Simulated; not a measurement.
# SiC (P6_3mc): H_i (bond centre, by C), q = −1

Wanted: the geometry of H_i (bond centre, by C) at charge −1 in SiC (P6_3mc), and the states that it brings. We take a cell of 108 host atoms with 1 H put in.

Calculated with an electronic-structure code; plane-wave PAW DFT, r2SCAN; relaxation and single points of a defect supercell at fixed charge in a uniform background.

### Step 1. Starting point

The cell holds 109 atoms: 54 Si, 54 C and 1 H. Cell: a = 9.236 Å, b = 9.236 Å, c = 15.108 Å, α = 90.0°, β = 90.0°, γ = 120.0°. It derives from SiC (space group P6_3mc). Nearest the centre at fractional (0.611, 0.389, 0.521): H109 at 0.00 Å, C59 at 0.94 Å, Si89 at 0.94 Å, Si53 at 2.37 Å, Si101 at 2.37 Å, C47 at 2.37 Å, C95 at 2.37 Å, Si51 at 2.38 Å. The cell carries charge −1.

Known beforehand: the electronic dielectric constant, (7.09, 7.09, 7.35), and the static one, (10.43, 10.43, 10.95), computed on the host (DFPT, PBEsol, on the r2SCAN cell), and a cell off the functional's own equilibrium shifts the ionic part.

The cell's shortest repeat is 9.2 Å.

### Step 2. Geometry, r2SCAN

Random displacements of about 0.05 Å break the site symmetry at the start, so that the relaxation can reach a distorted minimum if there is one. Forces are taken at one point at (¼, ¼, ¼). The cell holds 1 electron more than the neutral one, with a uniform background that keeps it neutral on the whole.

qm1.relax/input.yaml

```yaml
crystal:
  lattice:
    - [9.23599493, 0.0, 0.0]
    - [-4.61799746, 7.99860624, 0.0]
    - [0.0, 0.0, 15.1078644]
  atoms:
    - { symbol: Si, position: [0.11111111, 0.22222222, 0.8329854] }
    - { symbol: Si, position: [0.22222222, 0.11111111, 0.3329854] }
    - { symbol: Si, position: [0.22222222, 0.11111111, 0.66650102] }
[... 1 atom line left out ...]
    - { symbol: Si, position: [0.0, 0.0, 0.49972248] }
[... 5 atom lines left out ...]
    - { symbol: C, position: [0.22222222, 0.11111111, 0.54152848] }
[... 2 atom lines left out ...]
    - { symbol: Si, position: [0.22222222, 0.44444444, 0.3329854] }
    - { symbol: Si, position: [0.22222222, 0.44444444, 0.66650102] }
[... 1 atom line left out ...]
    - { symbol: Si, position: [0.0, 0.33333333, 0.49972248] }
[... 2 atom lines left out ...]
    - { symbol: C, position: [0.0, 0.33333333, 0.37436694] }
[... 2 atom lines left out ...]
    - { symbol: C, position: [0.22222222, 0.44444444, 0.54152848] }
[... 5 atom lines left out ...]
    - { symbol: Si, position: [0.0, 0.66666667, 0.49972248] }
[... 2 atom lines left out ...]
    - { symbol: C, position: [0.0, 0.66666667, 0.37436694] }
[... 2 atom lines left out ...]
    - { symbol: C, position: [0.22222222, 0.77777778, 0.54152848] }
[... 2 atom lines left out ...]
    - { symbol: Si, position: [0.55555556, 0.11111111, 0.3329854] }
    - { symbol: Si, position: [0.55555556, 0.11111111, 0.66650102] }
[... 1 atom line left out ...]
    - { symbol: Si, position: [0.33333333, 0.0, 0.49972248] }
[... 2 atom lines left out ...]
    - { symbol: C, position: [0.33333333, 0.0, 0.37436694] }
    - { symbol: C, position: [0.44444444, 0.22222222, 0.70799668] }
[... 1 atom line left out ...]
    - { symbol: C, position: [0.55555556, 0.11111111, 0.54152848] }
[... 2 atom lines left out ...]
    - { symbol: Si, position: [0.55555556, 0.44444444, 0.3329854] }
    - { symbol: Si, position: [0.55555556, 0.44444444, 0.66650102] }
[... 1 atom line left out ...]
    - { symbol: Si, position: [0.33333333, 0.33333333, 0.49972248] }
[... 2 atom lines left out ...]
    - { symbol: C, position: [0.33333333, 0.33333333, 0.37436694] }
    - { symbol: C, position: [0.44444444, 0.55555556, 0.70799668] }
    - { symbol: C, position: [0.55555556, 0.44444444, 0.20799668] }
    - { symbol: C, position: [0.55555556, 0.44444444, 0.54152848] }
[... 2 atom lines left out ...]
    - { symbol: Si, position: [0.55555556, 0.77777778, 0.3329854] }
    - { symbol: Si, position: [0.55555556, 0.77777778, 0.66650102] }
[... 1 atom line left out ...]
    - { symbol: Si, position: [0.33333333, 0.66666667, 0.49972248] }
[... 5 atom lines left out ...]
    - { symbol: C, position: [0.55555556, 0.77777778, 0.54152848] }
[... 5 atom lines left out ...]
    - { symbol: Si, position: [0.66666667, 0.0, 0.49972248] }
[... 2 atom lines left out ...]
    - { symbol: C, position: [0.66666667, 0.0, 0.37436694] }
    - { symbol: C, position: [0.77777778, 0.22222222, 0.70799668] }
[... 1 atom line left out ...]
    - { symbol: C, position: [0.88888889, 0.11111111, 0.54152848] }
[... 2 atom lines left out ...]
    - { symbol: Si, position: [0.88888889, 0.44444444, 0.3329854] }
    - { symbol: Si, position: [0.88888889, 0.44444444, 0.66650102] }
[... 1 atom line left out ...]
    - { symbol: Si, position: [0.66666667, 0.33333333, 0.49972248] }
[... 2 atom lines left out ...]
    - { symbol: C, position: [0.66666667, 0.33333333, 0.37436694] }
    - { symbol: C, position: [0.77777778, 0.55555556, 0.70799668] }
[... 1 atom line left out ...]
    - { symbol: C, position: [0.88888889, 0.44444444, 0.54152848] }
[... 2 atom lines left out ...]
    - { symbol: Si, position: [0.88888889, 0.77777778, 0.3329854] }
    - { symbol: Si, position: [0.88888889, 0.77777778, 0.66650102] }
[... 1 atom line left out ...]
    - { symbol: Si, position: [0.66666667, 0.66666667, 0.49972248] }
[... 2 atom lines left out ...]
    - { symbol: C, position: [0.66666667, 0.66666667, 0.37436694] }
[... 2 atom lines left out ...]
    - { symbol: C, position: [0.88888889, 0.77777778, 0.54152848] }
[... 1 atom line left out ...]
    - { symbol: H, position: [0.611111, 0.388889, 0.520626] }
  host:
    repeats: [3, 3, 1]
    atoms:
      - { symbol: Si, position: [0.33333333, 0.66666667, 0.8329854] }
      - { symbol: Si, position: [0.66666667, 0.33333333, 0.3329854] }
      # ... 10 more atoms of the perfect host
total_charge: -1
basis:
  ecutwfc: 500
  xc_grid: 2
hamiltonian:
  xc: r2scan
  pseudopotentials: { kind: paw, paw: { folder: soft_1 } }
kpoints:
  mp_grid: { grid: [1, 1, 1], shift: [0.25, 0.25, 0.25] }
scf:
  occupations: { method: fixed }
  max_iter: 80
output:
  forces: true
  charged_corrections:
    epsilon: [7.09, 7.09, 7.35]
    static_epsilon: [10.43, 10.43, 10.95]
    defect_position: [0.611111, 0.388889, 0.520626]
relax:
  f_tol: 0.02
  max_steps: 80
  random_displacement: { amplitude: 0.05, seed: 5577 }
checkpoint:
  write: "../qm1.relax.run"
  compress: false
  write_wavefunctions: true
  write_every: 100000
```

Command:

```
$ dft run input.yaml --threads 8 --pin off --max-ram 15073MiB --backend cpu --events-out ev --progress --plain --runs-dir out
```

Numbers of over 12 decimals in the logs are rounded to 6 here.

Log:

```text
[... repeated set-up lines and file paths are left out, and long positions are rounded to six places ...]
Engine: dft, aarch64-unknown-linux-gnu
Pseudopotentials: kind: paw
Pseudopotential: Si, paw, valence charge 4, recommended cutoff 500 eV (meta_gga), soft_1/Si.paw
Pseudopotential: C, paw, valence charge 4, recommended cutoff 500 eV (meta_gga), soft_1/C.paw
Pseudopotential: H, paw, valence charge 1, recommended cutoff 500 eV (meta_gga), soft_1/H.paw
Functional definition: r2SCAN
  parameter k0 = 0.174
  parameter k1 = 0.065
  parameter a1 = 4.9479
  exchange = r2scan_x(k0 = k0, k1 = k1, a1 = a1)
  correlation = r2scan_c
Crystal: 109 atoms, lattice volume = 1116.095 Å³
Basis set: ecut = 500 eV, 28399 PW (Γ), exchange–correlation on 144×144×240 points (8 copies of the dense FFT grid, shifted against one another)
Bands: 326, of which v1, the nominal top of the filled ones, is band 217 counted from 1 (216 counted from 0)
Symmetry: 1 space group operations
k-points: 1
Non-local potential: Si, projectors of the file, l = 0: 2, l = 1: 2, l = 2: 1
Non-local potential: C, projectors of the file, l = 0: 2, l = 1: 2, l = 2: 1
Non-local potential: H, projectors of the file, l = 0: 2, l = 1: 1
PAW form: soft (Blöchl's): semilocal exchange-correlation on the pseudo side does not see the compensation charge
PAW frozen core: Si, regenerated for the run's functional (the file was generated under x = pbe(κ = 0.804, μ = 0.219515), c = pbe(β = 0.066725))
PAW frozen core: C, regenerated for the run's functional (the file was generated under x = pbe(κ = 0.804, μ = 0.219515), c = pbe(β = 0.066725))
PAW one-centre angular grid: Si, 302 points (default); XC on 160 Gauss nodes
PAW one-centre angular grid: C, 302 points (default); XC on 219 of its mesh's 2255 points in the sphere
PAW one-centre angular grid: H, 302 points (default); XC on 160 Gauss nodes
Initial density: superposition of atomic densities (chi_scale 0.1, normalization cell, long waves kept (reshape's long-wave potential 0.01 eV rms))
Initial wavefunctions: pseudopotential atomic-orbital guess
Functional: x = r2scan, c = r2scan; τ floored in thin density (d = 2e-4 eV/Å³)
SCF iter   1: F=—  HF=-48181.813736 eV  |F-HF|=—  |Δ(HF+E_count)|=         —  Δρ=1.32e-1  dr2=2.35e2  dr2_τ=2.74e1  ethr=3.10e-3  ⟨swp⟩=5.0  Hψ=1110  notcnv=0  defer=105
preconditioner: auto → Resta (q_TF=auto, 2.331 Å⁻¹)  ε∞=3.9  [insulator: Δε(μ)=0.075 eV  Ē_g=13.713 eV  n_scr=244 (ndim 8)  ℏωp=23.2 eV  f_vac=0.000  ε∞_Penn≈3.9]
SCF iter   2: F=—  HF=-48123.596529 eV  |F-HF|=—  |Δ(HF+E_count)|=    5.82e1  Δρ=4.93e-2  dr2=2.50e1  dr2_τ=2.66e0  ethr=3.10e-3  ⟨swp⟩=3.0  Hψ=679  notcnv=0  defer=105
SCF iter   3: F=—  HF=-48124.917897 eV  |F-HF|=—  |Δ(HF+E_count)|=    1.32e0  Δρ=1.87e-2  dr2=3.78e0  dr2_τ=8.67e-2  ethr=3.10e-3  ⟨swp⟩=2.0  Hψ=555  notcnv=0  defer=105
SCF iter   4: F=—  HF=-48125.876397 eV  |F-HF|=—  |Δ(HF+E_count)|=   9.58e-1  Δρ=5.98e-3  dr2=4.75e0  dr2_τ=2.12e-2  ethr=8.71e-4  ⟨swp⟩=5.0  Hψ=338  notcnv=0  defer=107
SCF iter   5: F=—  HF=-48125.339366 eV  |F-HF|=—  |Δ(HF+E_count)|=   5.37e-1  Δρ=1.93e-3  dr2=5.49e-1  dr2_τ=1.42e-3  ethr=8.71e-4  ⟨swp⟩=3.0  Hψ=339  notcnv=0  defer=107
SCF iter   6: F=—  HF=-48125.318987 eV  |F-HF|=—  |Δ(HF+E_count)|=   2.04e-2  Δρ=1.06e-3  dr2=2.65e-1  dr2_τ=4.35e-4  ethr=1.26e-4  ⟨swp⟩=4.0  Hψ=312  notcnv=0  defer=107
SCF iter   7: F=—  HF=-48125.304199 eV  |F-HF|=—  |Δ(HF+E_count)|=   1.48e-2  Δρ=3.61e-4  dr2=2.40e-2  dr2_τ=3.51e-5  ethr=6.10e-5  ⟨swp⟩=2.0  Hψ=222  notcnv=0  defer=107
SCF iter   8: F=—  HF=-48125.303133 eV  |F-HF|=—  |Δ(HF+E_count)|=   1.07e-3  Δρ=8.51e-5  dr2=2.18e-4  dr2_τ=7.12e-6  ethr=5.53e-6  ⟨swp⟩=3.0  Hψ=283  notcnv=0  defer=107
SCF iter   9: F=—  HF=-48125.302639 eV  |F-HF|=—  |Δ(HF+E_count)|=   4.93e-4  Δρ=2.37e-5  dr2=8.76e-6  dr2_τ=6.14e-7  ethr=5.03e-8  ⟨swp⟩=3.0  Hψ=510  notcnv=0  defer=106
SCF iter  10: F=-48125.302635 eV  HF=-48125.302640 eV  |F-HF|=4.84e-6  |Δ(HF+E_count)|=   2.28e-7  Δρ=8.58e-6  dr2=5.58e-6  dr2_τ=4.56e-8  ethr=2.02e-9  ⟨swp⟩=4.0  Hψ=927  notcnv=0
SCF 1 converged in 10 iterations: F = -48125.302635 eV  dr2 = 5.58e-6
  greatest PAW one-centre occupation: 0.682 electrons in one spin orbital (limit 2), on the C atom at site 58 (counted from 0), in its partial waves of l = 0
relax step   1: F+E_penalty+E_count = -48125.30263487 eV  Δ(F+E_penalty+E_count) = +0.000e0 eV  max|allowed force component| = 2.896e1 eV/Å  Δτ_max = 0.0000 Å  (10 SCF iters, dr2 threshold 1.00e-5 eV, accepted)
[... the SCF cycles and remarks between the steps are left out from here to the last step ...]
relax step   2: F+E_penalty+E_count = -48132.46557729 eV  Δ(F+E_penalty+E_count) = -7.163e0 eV  max|allowed force component| = 1.281e1 eV/Å  Δτ_max = 0.1070 Å  (7 SCF iters, dr2 threshold 1.00e-4 eV, accepted)
relax step   3: F+E_penalty+E_count = -48135.60128009 eV  Δ(F+E_penalty+E_count) = -3.136e0 eV  max|allowed force component| = 4.662e0 eV/Å  Δτ_max = 0.1668 Å  (7 SCF iters, dr2 threshold 1.00e-4 eV, accepted)
relax step   4: F+E_penalty+E_count = -48136.57502390 eV  Δ(F+E_penalty+E_count) = -9.737e-1 eV  max|allowed force component| = 1.779e0 eV/Å  Δτ_max = 0.2000 Å  (6 SCF iters, dr2 threshold 1.00e-4 eV, accepted)
relax step   5: F+E_penalty+E_count = -48136.95118540 eV  Δ(F+E_penalty+E_count) = -3.762e-1 eV  max|allowed force component| = 1.262e0 eV/Å  Δτ_max = 0.2000 Å  (6 SCF iters, dr2 threshold 1.00e-4 eV, accepted)
relax step   6: F+E_penalty+E_count = -48136.99865696 eV  Δ(F+E_penalty+E_count) = -4.747e-2 eV  max|allowed force component| = 5.811e-1 eV/Å  Δτ_max = 0.1212 Å  (6 SCF iters, dr2 threshold 1.00e-4 eV, accepted)
relax step   7: F+E_penalty+E_count = -48137.02767491 eV  Δ(F+E_penalty+E_count) = -2.902e-2 eV  max|allowed force component| = 5.330e-1 eV/Å  Δτ_max = 0.0846 Å  (5 SCF iters, dr2 threshold 7.16e-5 eV, accepted)
relax step   8: F+E_penalty+E_count = -48137.08017709 eV  Δ(F+E_penalty+E_count) = -5.250e-2 eV  max|allowed force component| = 1.062e-1 eV/Å  Δτ_max = 0.0437 Å  (4 SCF iters, dr2 threshold 6.02e-5 eV, accepted)
relax step   9: F+E_penalty+E_count = -48137.08592756 eV  Δ(F+E_penalty+E_count) = -5.750e-3 eV  max|allowed force component| = 3.400e-2 eV/Å  Δτ_max = 0.0170 Å  (6 SCF iters, dr2 threshold 7.05e-7 eV, accepted)
relax step  10: F+E_penalty+E_count = -48137.08641845 eV  Δ(F+E_penalty+E_count) = -4.909e-4 eV  max|allowed force component| = 5.529e-2 eV/Å  Δτ_max = 0.0105 Å  (6 SCF iters, accepted)
SCF iter   1: F=—  HF=-48137.087101 eV  |F-HF|=—  |Δ(HF+E_count)|=         —  Δρ=1.75e-4  dr2=4.70e-4  dr2_τ=2.22e-4  ethr=7.82e-7  ⟨swp⟩=5.0  Hψ=623  notcnv=0  defer=107
SCF iter   2: F=—  HF=-48137.087088 eV  |F-HF|=—  |Δ(HF+E_count)|=   1.32e-5  Δρ=9.20e-5  dr2=8.16e-5  dr2_τ=1.28e-6  ethr=1.08e-7  ⟨swp⟩=2.0  Hψ=459  notcnv=0  defer=107
SCF iter   3: F=—  HF=-48137.086619 eV  |F-HF|=—  |Δ(HF+E_count)|=   4.69e-4  Δρ=2.61e-5  dr2=7.10e-6  dr2_τ=3.41e-7  ethr=1.88e-8  ⟨swp⟩=2.0  Hψ=385  notcnv=0  defer=104
SCF iter   4: F=—  HF=-48137.086619 eV  |F-HF|=—  |Δ(HF+E_count)|=   5.69e-7  Δρ=5.72e-6  dr2=2.52e-7  dr2_τ=1.16e-8  ethr=1.64e-9  ⟨swp⟩=3.0  Hψ=386  notcnv=0  defer=104
SCF iter   5: F=-48137.086620 eV  HF=-48137.086620 eV  |F-HF|=1.31e-8  |Δ(HF+E_count)|=   1.46e-7  Δρ=1.32e-6  dr2=3.05e-8  dr2_τ=2.12e-9  ethr=2.30e-11  ⟨swp⟩=5.0  Hψ=972  notcnv=0
SCF 11 converged in 5 iterations: F = -48137.086620 eV  dr2 = 3.05e-8
relax step  11: F+E_penalty+E_count = -48137.08661956 eV  Δ(F+E_penalty+E_count) = -2.011e-4 eV  max|allowed force component| = 1.686e-2 eV/Å  Δτ_max = 0.0059 Å  (5 SCF iters, accepted)
NSCF: frozen V_eff on 1 k-points
the band table was solved once a step of the walk had ended and its energy, with any forces and stress, was formed, with the checks that follow a solve (1739 applications of the Hamiltonian). They found nothing against the state; [...]
iter 1 solved again at ethr=7.01e-12 eV; its pass at ethr=3.10e-3 eV (dr2=3.04e-8 eV) is discarded
SCF iter   1: F=—  HF=-48137.086620 eV  |F-HF|=—  |Δ(HF+E_count)|=         —  Δρ=1.32e-6  dr2=3.06e-8  dr2_τ=2.12e-9  ethr=7.01e-12  ⟨swp⟩=1.0  Hψ=905  notcnv=0
SCF iter   2: F=-48137.086620 eV  HF=-48137.086620 eV  |F-HF|=2.21e-9  |Δ(HF+E_count)|=  1.31e-10  Δρ=6.74e-7  dr2=4.24e-9  dr2_τ=1.97e-10  ethr=7.01e-12  ⟨swp⟩=4.0  Hψ=755  notcnv=0
SCF 12 converged in 2 iterations: F = -48137.086620 eV  dr2 = 4.24e-9
NSCF: frozen V_eff on 1 k-points
the band table was solved once a step of the walk had ended and its energy, with any forces and stress, was formed, with the checks that follow a solve (1063 applications of the Hamiltonian). They found nothing against the state; [...]
SCF converged after 2 iterations
Free energy (F): -48137.086620 eV
Harris-Foulkes:  -48137.086620 eV  (|F-HF|=2.21e-9)
Internal energy: -48137.086620 eV  (E = F + TS)
E sigma→0 (E₀):  -48137.086620 eV
Fermi energy:    11.509077 eV
--- Per-component energies (eV) ---
  E_band       = 1374.925757
  E_kinetic    = 7255.845148
  E_local      = -5162.006602  (includes V_loc(G=0)·N_el)
  E_nonlocal   = 2386.394299
  E_hartree    = 1750.964375
  E_xc         = -5502.804086
  E_vxc        = -6397.861815  (∫ρ·V_xc dr)
  E_paw        = -33476.872672  (= ΣΔE_a)
  E_vpaw       = -507.499535  (= ΣTr[D̂ρ^β])
  E_aug_tail   = 0.000706  (compensation charges beyond the density's cutoff)
  E_vtau       = 298.124675  (kinetic-family band-sum trace: ∫τ·v_τ [+ j·A + Jᵃ·Aᵃ] dr)
  E_ewald      = -15383.142610
  E_core_change = -5.465177  (= ΣΔE_core)
  E_smearing   = -0.000000  (= −TS)
  E_closure    = -0.000000  (closes the sum)
  E_deformation_potential = -18.109043  (in the stress; not in F)
  Σ components = -48137.086620   (vs F -48137.086620, Δ=0.00e0)
--- Forces (eV/Å), atoms counted from 1 ---
  atom   1  Si    -0.00064733     0.00283637    -0.00520826
  atom   2  Si     0.00031538     0.00029059     0.00301107
  [... 44 atoms left out ...]
  atom  47  C     -0.00285746    -0.00225401     0.00041051
  [... 2 atoms left out ...]
  atom  50  Si    -0.00254673    -0.00093224     0.00067357
  atom  51  Si    -0.00540343     0.00263230     0.01625927
  [... 1 atom left out ...]
  atom  53  Si     0.00235754    -0.00102222     0.00002038
  [... 5 atoms left out ...]
  atom  59  C     -0.00566609    -0.00424472    -0.01221564
  [... 29 atoms left out ...]
  atom  89  Si     0.01255245     0.00062622    -0.00334275
  [... 2 atoms left out ...]
  atom  92  C     -0.00470835     0.00198815    -0.00195619
  [... 2 atoms left out ...]
  atom  95  C     -0.00379474    -0.00198568    -0.00359025
  [... 5 atoms left out ...]
  atom 101  Si    -0.00558051     0.01157110     0.00117574
  [... 7 atoms left out ...]
  atom 109  H      0.00449066    -0.00695282     0.00288384
  max |Σ_I F_I| component: 6.47e-2 eV/Å
--- Charged-cell corrections in eV (Makov–Payne, q = -1.000 e, ε = [10.430, 10.430, 10.950]) ---
  F (periodic)     = -48137.086620  (uncorrected; the corrections below are reported, never added to it)
  E_corr1          = +0.166523  (monopole, q²α_M/2ε̄L, of the cell on which ε is isotropic)
  F Makov-Payne    = -48136.920097  (F + E_corr1; no measured alignment; for a localised charge, not one spread in a band: unchecked)
  no potential alignment in this run, which stands beside a crystal: run the host's input off dft write-host-input, and read the two finished runs by dft place-levels (neither reads a slab, a wire or a sheet, whose cell leaves a vacuum)
--- Band table (eV) ---
  k-point 0: bands = ["-6.4927", "-6.1909", "-6.0129", "-5.9957", [... 318 left out ...] "18.1281", "18.1482", "18.1943", "18.2092"]
--- Relaxed structure (11 steps of the walk, 11 accepted, 0 SCFs on fresh bases) ---
  F+E_penalty+E_count = -48137.08661956 eV   max|allowed force component| = 1.686e-2 eV/Å
  atoms:
    - { symbol: Si, position: [0.110986, 0.222481, 0.832707] }
    - { symbol: Si, position: [0.222095, 0.111023, 0.333420] }
    [... 44 atoms left out ...]
    - { symbol: C, position: [0.548174, 0.103675, 0.544580] }
    [... 2 atoms left out ...]
    - { symbol: Si, position: [0.555836, 0.443541, 0.334533] }
    - { symbol: Si, position: [0.551289, 0.448144, 0.669599] }
    [... 1 atom left out ...]
    - { symbol: Si, position: [0.326765, 0.334143, 0.500528] }
    [... 5 atoms left out ...]
    - { symbol: C, position: [0.540592, 0.458787, 0.547240] }
    [... 29 atoms left out ...]
    - { symbol: Si, position: [0.711133, 0.288103, 0.484138] }
    [... 2 atoms left out ...]
    - { symbol: C, position: [0.667979, 0.331378, 0.370561] }
    [... 2 atoms left out ...]
    - { symbol: C, position: [0.895321, 0.451138, 0.544619] }
    [... 5 atoms left out ...]
    - { symbol: Si, position: [0.665232, 0.672599, 0.500548] }
    [... 7 atoms left out ...]
    - { symbol: H, position: [0.605568, 0.394257, 0.526841] }
```

Elapsed: 2.9 min, on 8 threads of Arm Neoverse V1, shared host; peak memory 3.1 GiB; 22 min of CPU time.

Step by step:

| step | energy less that of the first step (eV) | largest force component (eV/Å) |
| --- | --- | --- |
| 1 | 0.0000 | 28.9586 |
| 2 | -7.1629 | 12.8134 |
| 3 | -10.2986 | 4.6621 |
| 4 | -11.2724 | 1.7786 |
| 5 | -11.6485 | 1.2619 |
| 6 | -11.6960 | 0.5811 |
| 7 | -11.7250 | 0.5330 |
| 8 | -11.7775 | 0.1062 |
| 9 | -11.7833 | 0.0340 |
| 10 | -11.7838 | 0.0553 |
| 11 | -11.7840 | 0.0169 |

The atoms that moved most (Å, from the sites as typed, ahead of the random displacement, the mean shift of all atoms taken out):

| atom | dx | dy | dz | length |
| --- | --- | --- | --- | --- |
| Si89 | 0.621 | -0.359 | -0.234 | 0.755 |
| C59 | -0.203 | 0.117 | 0.088 | 0.250 |
| H109 | -0.074 | 0.045 | 0.095 | 0.129 |
| C47 | -0.032 | -0.057 | 0.047 | 0.081 |
| Si51 | -0.055 | 0.032 | 0.048 | 0.080 |
| C95 | 0.030 | 0.056 | 0.048 | 0.080 |
| Si101 | -0.039 | 0.050 | 0.014 | 0.065 |
| Si53 | -0.063 | 0.009 | 0.013 | 0.065 |

The largest force component ends at 0.0169 eV/Å, within the tolerance of 0.02 eV/Å. The energy fell by 11.78 eV, counted from the randomly displaced start.

Neighbours of H109 at the end:

| atom | distance (Å) |
| --- | --- |
| C59 | 1.081 |
| Si89 | 1.812 |
| Si51 | 2.324 |
| Si101 | 2.378 |
| Si53 | 2.381 |
| C95 | 2.471 |
| C47 | 2.476 |
| C92 | 2.565 |

Among the bonds that opened: Si89–C59 1.89 to 2.89 Å.

Among the atoms that came to bonding distance: Si89–Si17 2.44 Å (from 3.08); Si89–Si77 2.44 Å (from 3.08).

(Continued in part 2 of 2.)

[Logs are printed without paths, hosts, clocks, repeated set-up lines and the standing remarks that a program may print on its own settings, such as how far it seeks lower states.]

[Hosts, paths, dates, database ids (printed as entryN), source tags and the programs' standing remarks are cut or masked in the printed files.]

[A defect's name tells the site on which it was built; relaxed atoms can leave that site.]

[For some hosts the program warned that the k-mesh of the response run may be too coarse for force constants and the static dielectric constant; such warnings are not shown here.]
